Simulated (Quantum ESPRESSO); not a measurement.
## Bands by layer and vacuum level of bilayer T-TiS2

Aim: the bands that angle-resolved photoemission would see on bilayer T-TiS2, and the vacuum level.

Calculated with Quantum ESPRESSO 7.5; DFT, PBEsol, plane waves, ultrasoft GBRV pseudopotentials, scalar-relativistic.

The database entry behind the starting cell is an old determination (1949), so it need not match the best structure at ambient conditions.

### 1. The starting structure

It takes space group P-3m1 (No. 164, trigonal). The conventional cell has a = 3.412 Å, b = 3.412 Å, c = 5.695 Å, α = 90.00°, β = 90.00°, γ = 120.00°. Ti has 6 S at 2.43 Å nearest. Nearest to S lie 3 Ti at 2.43 Å. Farther neighbours and most contacts between anions are not listed.

### 2. The crystal that the slab is cut from: self-consistent run

The crystal itself, as given and without relaxation, is the reference for what the surface changes.

scf.in

```
&control
  calculation = 'scf'
  prefix = 'pes'
  outdir = './tmp'
  pseudo_dir = './pp'
  tprnfor = .true.
  tstress = .true.
/
&system
  ibrav = 0
  nat = 3
  ntyp = 2
  ecutwfc = 40.0
  ecutrho = 200.0
  occupations = 'smearing'
  nbnd = 24
  smearing = 'fd'
  degauss = 0.00147
/
&electrons
  conv_thr = 1.8e-08
  mixing_beta = 0.5
  electron_maxstep = 120
/
ATOMIC_SPECIES
Ti 47.8670 ti_pbesol_v1.4.uspp.F.UPF
S 32.0600 s_pbesol_v1.4.uspp.F.UPF
CELL_PARAMETERS angstrom
 3.412000000 0.000000000 0.000000000
 -1.706000000 2.954878678 0.000000000
 0.000000000 0.000000000 5.695000000
ATOMIC_POSITIONS crystal
Ti 0.000000000 0.000000000 0.000000000
S 0.666666667 0.333333333 0.750000000
S 0.333333333 0.666666667 0.250000000
K_POINTS automatic
12 12 6 0 0 0
```

Launch:

```
> OMP_NUM_THREADS=1 mpirun -n 4 pw.x -nk 4 -in scf.in > scf.out
```

The log of the run:

```text
Program PWSCF v.7.5 starts

     This program is part of the open-source Quantum ESPRESSO suite
     for quantum simulation of materials; please cite
         "P. Giannozzi et al., J. Phys.:Condens. Matter 21 395502 (2009);
         "P. Giannozzi et al., J. Phys.:Condens. Matter 29 465901 (2017);
         "P. Giannozzi et al., J. Chem. Phys. 152 154105 (2020);
          URL
     in publications or presentations arising from this work. More details at

     Parallel version (MPI & OpenMP), running on       4 processor cores
     Number of MPI processes:                 4
     Threads/MPI process:                     1

     MPI processes distributed on     1 nodes
     297387 MiB available memory on the printing compute node when the environment starts

     Current dimensions of program PWSCF are:
     Max number of different atomic species (ntypx) = 10
     Max number of k-points (npk) =  40000
     Max angular momentum in pseudopotentials (lmaxx) =  4
     Message from routine setup:
     using ibrav=0 with symmetry is DISCOURAGED, use correct ibrav instead

     K-points division:     npool     =       4
     Subspace diagonalization in iterative solution of the eigenvalue problem:
     a serial algorithm will be used

     G-vector sticks info
     --------------------
     sticks:   dense  smooth     PW     G-vecs:    dense   smooth      PW
     Sum         583     451    151                18571    13225    2263

     Using Slab Decomposition

     bravais-lattice index     =            0
     lattice parameter (alat)  =       6.4477  a.u.
     unit-cell volume          =     387.4708 (a.u.)^3
     number of atoms/cell      =            3
     number of atomic types    =            2
     number of electrons       =        24.00
     number of Kohn-Sham states=           24
     kinetic-energy cutoff     =      40.0000  Ry
     charge density cutoff     =     200.0000  Ry
     scf convergence threshold =      1.8E-08
     mixing beta               =       0.5000
     number of iterations used =            8  plain     mixing
     Exchange-correlation= SLA  PW   PSX  PSC
                           (   1   4  10   8   0   0   0)

     celldm(1)=   6.447746  celldm(2)=   0.000000  celldm(3)=   0.000000
     celldm(4)=   0.000000  celldm(5)=   0.000000  celldm(6)=   0.000000

     crystal axes: (cart. coord. in units of alat)
               a(1) = (   1.000000   0.000000   0.000000 )
               a(2) = (  -0.500000   0.866025   0.000000 )
               a(3) = (   0.000000   0.000000   1.669109 )

     reciprocal axes: (cart. coord. in units 2 pi/alat)
               b(1) = (  1.000000  0.577350 -0.000000 )
               b(2) = (  0.000000  1.154701  0.000000 )
               b(3) = (  0.000000 -0.000000  0.599122 )

     PseudoPot. # 1 for Ti read from file:
     ./pp/ti_pbesol_v1.4.uspp.F.UPF
     Pseudo is Ultrasoft + core correction, Zval = 12.0
     Generated by new atomic code, or converted to UPF format
     Using radial grid of  851 points,  6 beta functions with:
                l(1) =   0
                l(2) =   0
                l(3) =   1
                l(4) =   1
                l(5) =   2
                l(6) =   2
     Q(r) pseudized with  6 coefficients,  rinner =    1.000   1.000   1.000
                                                       1.000   1.000

     PseudoPot. # 2 for S  read from file:
     ./pp/s_pbesol_v1.4.uspp.F.UPF
     Pseudo is Ultrasoft + core correction, Zval =  6.0
     Generated by new atomic code, or converted to UPF format
     Using radial grid of  907 points,  6 beta functions with:
                l(1) =   0
                l(2) =   0
                l(3) =   1
                l(4) =   1
                l(5) =   2
                l(6) =   2
     Q(r) pseudized with  8 coefficients,  rinner =    1.300   1.300   1.300
                                                       1.300   1.300

     atomic species   valence    mass     pseudopotential
     Ti               12.00    47.86700     Ti( 1.00)
     S                 6.00    32.06000     S ( 1.00)

     12 Sym. Ops., with inversion, found

   Cartesian axes

     site n.     atom                  positions (alat units)
         1        Ti     tau(   1) = (   0.0000000   0.0000000   0.0000000  )
         2        S      tau(   2) = (   0.5000000   0.2886751   1.2518318  )
         3        S      tau(   3) = (  -0.0000000   0.5773503   0.4172773  )

     number of k points=   100  Fermi-Dirac smearing, width (Ry)=  0.0015

     Number of k-points >= 100: set verbosity='high' to print them.

     Dense  grid:    18571 G-vectors     FFT dimensions: (  30,  30,  50)

     Smooth grid:    13225 G-vectors     FFT dimensions: (  25,  25,  45)

     Estimated max dynamical RAM per process >      45.07 MB

     Estimated total dynamical RAM >     166.70 MB

     Check: negative core charge=   -0.000003

     Initial potential from superposition of free atoms

     starting charge      22.9999, renormalised to      24.0000

     negative rho (up, down):  1.795E-03 0.000E+00
     Starting wfcs are   18 randomized atomic wfcs +    6 random wfcs

     total cpu time spent up to now is        0.9 secs

     per-process dynamical memory:    35.6 Mb

     Self-consistent Calculation

     iteration #  1     ecut=    40.00 Ry     beta= 0.50
     Davidson diagonalization with overlap
     ethr =  1.00E-02,  avg # of iterations =  6.6

     Threshold (ethr) on eigenvalues was too large:
     Diagonalizing with lowered threshold

     Davidson diagonalization with overlap
     ethr =  8.95E-04,  avg # of iterations =  1.3

     negative rho (up, down):  1.733E-03 0.000E+00

     total cpu time spent up to now is        2.6 secs

     total energy              =    -167.40038317 Ry
     estimated scf accuracy    <       0.22867066 Ry

     iteration #  2     ecut=    40.00 Ry     beta= 0.50
     Davidson diagonalization with overlap
     ethr =  9.53E-04,  avg # of iterations =  2.1

     negative rho (up, down):  1.677E-03 0.000E+00

     total cpu time spent up to now is        3.3 secs

     total energy              =    -167.44937080 Ry
     estimated scf accuracy    <       0.04396215 Ry

     iteration #  3     ecut=    40.00 Ry     beta= 0.50
     Davidson diagonalization with overlap
     ethr =  1.83E-04,  avg # of iterations =  2.5

     negative rho (up, down):  1.600E-03 0.000E+00

     total cpu time spent up to now is        4.0 secs

     total energy              =    -167.44851898 Ry
     estimated scf accuracy    <       0.13027371 Ry

     iteration #  4     ecut=    40.00 Ry     beta= 0.50
     Davidson diagonalization with overlap
     ethr =  1.83E-04,  avg # of iterations =  1.1

     negative rho (up, down):  1.507E-03 0.000E+00

     total cpu time spent up to now is        4.6 secs

     total energy              =    -167.46305774 Ry
     estimated scf accuracy    <       0.00228113 Ry

     iteration #  5     ecut=    40.00 Ry     beta= 0.50
     Davidson diagonalization with overlap
     ethr =  9.50E-06,  avg # of iterations =  5.9

     negative rho (up, down):  1.483E-03 0.000E+00

     total cpu time spent up to now is        5.5 secs

     total energy              =    -167.46324956 Ry
     estimated scf accuracy    <       0.00005273 Ry

     iteration #  6     ecut=    40.00 Ry     beta= 0.50
     Davidson diagonalization with overlap
     ethr =  2.20E-07,  avg # of iterations =  3.5

     negative rho (up, down):  1.480E-03 0.000E+00

     total cpu time spent up to now is        6.3 secs

     total energy              =    -167.46326441 Ry
     estimated scf accuracy    <       0.00000233 Ry

     iteration #  7     ecut=    40.00 Ry     beta= 0.50
     Davidson diagonalization with overlap
     ethr =  9.71E-09,  avg # of iterations =  4.0

     negative rho (up, down):  1.479E-03 0.000E+00

     total cpu time spent up to now is        7.2 secs

     total energy              =    -167.46326578 Ry
     estimated scf accuracy    <       0.00000008 Ry

     iteration #  8     ecut=    40.00 Ry     beta= 0.50
     Davidson diagonalization with overlap
     ethr =  3.17E-10,  avg # of iterations =  2.8

     negative rho (up, down):  1.479E-03 0.000E+00

     total cpu time spent up to now is        7.9 secs

     End of self-consistent calculation

     Number of k-points >= 100: set verbosity='high' to print the bands.

     the Fermi energy is     7.7224 ev

!    total energy              =    -167.46326580 Ry
     estimated scf accuracy    <          2.4E-09 Ry
     smearing contrib. (-TS)   =      -0.00006560 Ry
     internal energy E=F+TS    =    -167.46320020 Ry

     The total energy is F=E-TS. E is the sum of the following terms:
     one-electron contribution =     -77.54675198 Ry
     hartree contribution      =      46.71819714 Ry
     xc contribution           =     -34.53757069 Ry
     ewald contribution        =    -102.09707467 Ry

     convergence has been achieved in   8 iterations

     negative rho (up, down):  1.479E-03 0.000E+00

     Forces acting on atoms (cartesian axes, Ry/au):

     atom    1 type  1   force =     0.00000000    0.00000000    0.00000000
     atom    2 type  2   force =     0.00000000    0.00000000    0.01109610
     atom    3 type  2   force =     0.00000000    0.00000000   -0.01109610

     Total force =     0.015692     Total SCF correction =     0.000100

     Computing stress (Cartesian axis) and pressure

     negative rho (up, down):  1.479E-03 0.000E+00
          total   stress  (Ry/bohr**3)                   (kbar)     P=      -35.83
  -0.00027748   0.00000000  -0.00000000          -40.82        0.00       -0.00
   0.00000000  -0.00027748  -0.00000000            0.00      -40.82       -0.00
  -0.00000000  -0.00000000  -0.00017567           -0.00       -0.00      -25.84

     XML data file, charge density, pseudopotentials, collected wavefunctions

     Called by init_run:

     Called by electrons:

     Called by c_bands:

     Called by *egterg:

     Called by h_psi:
                                        0.00s GPU  (     972 calls)

     General routines

     Parallel routines

=------------------------------------------------------------------------------=
   JOB DONE.
=------------------------------------------------------------------------------=
```

Wall time 9.3 s (4 MPI ranks of Intel Xeon Platinum 8488C (Sapphire Rapids), shared host); 36 s of CPU time.

Numbers from this step:

```
free energy  : -2278.4538 eV
Fermi energy : 7.722 eV
pressure     : -3.583 GPa
```

At this lattice the functional leaves a pressure of -3.6 GPa, which narrows the bands against the functional's own equilibrium.

The run ends at a pressure of -3.58 GPa, with forces up to 0.29 eV/Å.

(Continued in part 2 of 7.)

[Logs are printed without paths, hosts, clocks, repeated set-up lines and the standing remarks that a program may print on its own settings, such as how far it seeks lower states.]

[Hosts, paths, dates, database ids (printed as entryN), source tags and the programs' standing remarks are cut or masked in the printed files.]

[Maps of the electrostatic potential energy from the unnamed code leave out the sawtooth potential of an applied field or a dipole correction, so their vacuum need not be flat; work functions include it.]
